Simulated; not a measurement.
**Collinear magnetic orders of TiCo**

Wanted: the moments of TiCo and the energy of each order that was tried.

Main program and level: unnamed code; PBEsol; plane-wave spin-polarised DFT, collinear, PAW, self-consistent single point; PAW set soft_1.

This is a report of a sequence of runs, with most program output left out.

### Step 1. The structure

It takes space group Pm-3m (No. 221, cubic). The conventional cell has a = 2.986 Å, b = 2.986 Å, c = 2.986 Å, α = 90.00°, β = 90.00°, γ = 90.00°. Nearest to Ti lie 8 Co at 2.59 Å. Nearest to Co lie 8 Ti at 2.59 Å. Farther neighbours are not listed.

### Step 2. Start 1: ferro +

A self-consistent run from these starting moments shows which magnetic state they lead to.

All moments start parallel, the simplest order.

Contents of input.yaml:

```yaml
crystal:
  lattice:
    - [2.98611099, 0.0, 0.0]
    - [0.0, 2.98611099, 0.0]
    - [0.0, 0.0, 2.98611099]
  atoms:
    - { symbol: Ti, position: [0.0, 0.0, 0.0] }
    - { symbol: Co, position: [0.5, 0.5, 0.5], spin: 2.0 }
magnetization:
  spin_polarized: true
kpoints:
  mp_grid: { grid: [14, 14, 14] }
hamiltonian:
  xc: pbesol
  pseudopotentials: { kind: paw, paw: { folder: soft_1 }, xc_functional: pbe }
scf:
  occupations: { method: fermi_dirac, width: 0.1 }
  lower_state_search: "off"
checkpoint:
  write: ground.run
  compress: false
  write_wavefunctions: false
  write_every: 100000
```

Command:

```
dft run input.yaml --threads 4 --pin off --max-ram 8192MiB --backend cpu --events-out ev --progress --plain --runs-dir out
```

Run time: 4 s. Hardware: 4 threads of Arm Neoverse V1, shared host; peak memory 0.41 GiB.

Site moment by atom:

```csv
atom,site moment (μB)
Ti1,-0.031
Co2,0.777
```

The run ends ferromagnetic, with moments up to 0.777 μB.

### Step 3. Run 2 (antiferro q=(1/2,1/2,1/2) +−)

Wavevectors q are in fractions of the reciprocal vectors of the first cell as typed.

Now an order with opposed moments, at the same cutoff and smearing.

The cell is doubled to 4 atoms to hold this order.

input.yaml, the sections that differ from step 2:

```yaml
crystal:
  lattice:
    - [5.97222198, 0.0, 0.0]
    - [2.98611099, 2.98611099, 0.0]
    - [2.98611099, 0.0, 2.98611099]
  atoms:
    - { symbol: Ti, position: [0.0, 0.0, 0.0] }
    - { symbol: Ti, position: [0.5, 0.0, 0.0] }
    - { symbol: Co, position: [0.75, 0.5, 0.5], spin: 2.0 }
    - { symbol: Co, position: [0.25, 0.5, 0.5], spin: -2.0 }
kpoints:
  mp_grid: { grid: [7, 14, 14] }
# magnetization, hamiltonian, scf, checkpoint: as in step 2
```

Elapsed: 4 s, on 4 threads; peak memory 0.51 GiB; 15 s of CPU time.

Site moment by atom:

```csv
atom,site moment (μB)
Ti1,0.000
Ti2,0.000
Co3,0.381
Co4,-0.381
```

The run ends antiferromagnetic, with moments up to 0.381 μB, 6.96 meV an atom above the first run in free energy.

### Step 4. Start 3: antiferro q=(0,0,1/2) +−

The density is converged from the given moments; the state reached depends on that start.

This order needs a doubled cell of 4 atoms.

This run holds the same structure in another cell (a 5.972 → 2.986 Å, b 4.223 → 2.986 Å, c 4.223 → 5.972 Å, α 60.0 → 90.0°, β 45.0 → 90.0°, γ 45.0 → 90.0°).

input.yaml, the sections that differ from step 3:

```yaml
crystal:
  lattice:
    - [2.98611099, 0.0, 0.0]
    - [0.0, 2.98611099, 0.0]
    - [0.0, 0.0, 5.97222198]
  atoms:
    - { symbol: Ti, position: [0.0, 0.0, 0.0] }
    - { symbol: Ti, position: [0.0, 0.0, 0.5] }
    - { symbol: Co, position: [0.5, 0.5, 0.25], spin: 2.0 }
    - { symbol: Co, position: [0.5, 0.5, 0.75], spin: -2.0 }
kpoints:
  mp_grid: { grid: [14, 14, 7] }
# magnetization, hamiltonian, scf, checkpoint: as in step 3
```

The job ended after 7.5 s (4 threads; peak memory 0.64 GiB).

Site moment by atom:

```csv
atom,site moment (μB)
Ti1,0.000
Ti2,0.000
Co3,0.487
Co4,-0.487
```

The run ends antiferromagnetic, with moments up to 0.487 μB, 6.54 meV an atom above the first run in free energy.

### Step 5. Run 4 (antiferro q=(0,1/2,1/2) +−)

The cell is doubled to 4 atoms to hold this order.

This run holds the same structure in another cell (b 2.986 → 5.972 Å, c 5.972 → 4.223 Å, α 90.0 → 45.0°).

input.yaml, the sections that differ from step 4:

```yaml
crystal:
  lattice:
    - [2.98611099, 0.0, 0.0]
    - [0.0, 5.97222198, 0.0]
    - [0.0, 2.98611099, 2.98611099]
  atoms:
    - { symbol: Ti, position: [0.0, 0.0, 0.0] }
    - { symbol: Ti, position: [0.0, 0.5, 0.0] }
    - { symbol: Co, position: [0.5, 0.0, 0.5], spin: 2.0 }
    - { symbol: Co, position: [0.5, 0.5, 0.5], spin: -2.0 }
kpoints:
  mp_grid: { grid: [14, 7, 14] }
# magnetization, hamiltonian, scf, checkpoint: as in step 4
```

Wall time 9.9 s (4 threads); peak memory 0.68 GiB.

The run ends antiferromagnetic, with moments up to 0.411 μB, 6.98 meV an atom above the first run in free energy.

### Step 6. Ranking

Lowest of the starts tried; no proof of the ground state. Ranking, by row:

```
                 typed order        final state  order kept  energy over the lowest (meV an atom)  energy (meV a magnetic atom)  largest moment (μB)  net moment (μB a cell)  atoms
                     ferro +      ferromagnetic         yes                                     0                             0                0.777                   0.694      2
    antiferro q=(0,0,1/2) +-  antiferromagnetic         yes                                 6.539                         13.08                0.487                       0      4
antiferro q=(1/2,1/2,1/2) +-  antiferromagnetic         yes                                 6.963                         13.93                0.381                       0      4
  antiferro q=(0,1/2,1/2) +-  antiferromagnetic         yes                                 6.982                         13.96                0.411                       0      4
```

### Step 7. Do the couplings give these energies?

Couplings from a run on the lowest state (constrained moments), for some of the shells:

```
 pair  distance (Å)  mean J (meV)  range within the shell (meV)
Co–Co          2.99          2.33                             0
Co–Co          4.22         0.353                             0
Co–Co          5.17         0.163                             0
Co–Co          5.97         0.239                             0
Co–Co          6.68        0.0619                             0
Co–Co          7.31       -0.0135                             0
Co–Co          8.45        0.0830                             0
Co–Co          8.96        -0.123                          0.61
```

With E = −Σ J e·e over ordered pairs, summed pair by pair out to 11.17 Å, the orders cost (meV a magnetic atom):

```csv
typed order,self-consistent,from the couplings
ferro +,0.0,0.0
"antiferro q=(0,0,1/2) +-",13.1,17.4
"antiferro q=(1/2,1/2,1/2) +-",13.9,26.1
"antiferro q=(0,1/2,1/2) +-",14.0,22.0
```

### Step 8. Results

| Item | Value |
| --- | --- |
| lowest state found | ferromagnetic (typed ferro +) |
| largest site moment in that state | 0.777 μB |
| net moment a cell in that state | 0.69 μB |
| next state | antiferromagnetic, 13.1 meV a magnetic atom higher |

What this shows: Of the runs that finished, the ferromagnetic state from the start «ferro +» lies lowest, with moments up to 0.777 μB, 13 meV a magnetic atom below the next, an antiferromagnetic state. The couplings rank the orders otherwise than the self-consistent runs; why was not tested. These are free energies at a smearing of 0.1 eV.

Caveats: Only free energies at a smearing of 0.1 eV are compared; with states at the Fermi level the differences shift at zero width. Only the starts of this study were tried, which is no proof of the ground state: further patterns and wavevectors are not in the ranking. The cell is a computed entry of a database, at its computed volume; whether it is the phase that this substance takes at low temperature was not checked, so the results belong to this structure alone. The program's own search for lower states was off in the run that this rests on.

[Logs and program files are shortened in this print: banners, set-up blocks, solver, clock and traceback lines can be left out without a mark of their own.]

[Logs are printed without paths, hosts, clocks, repeated set-up lines and the standing remarks that a program may print on its own settings, such as how far it seeks lower states.]

[Hosts, paths, dates, database ids (printed as entryN), source tags and the programs' standing remarks are cut or masked in the printed files.]

[Where a cell is said to come from a database of computed structures, the database is the Materials Project.]
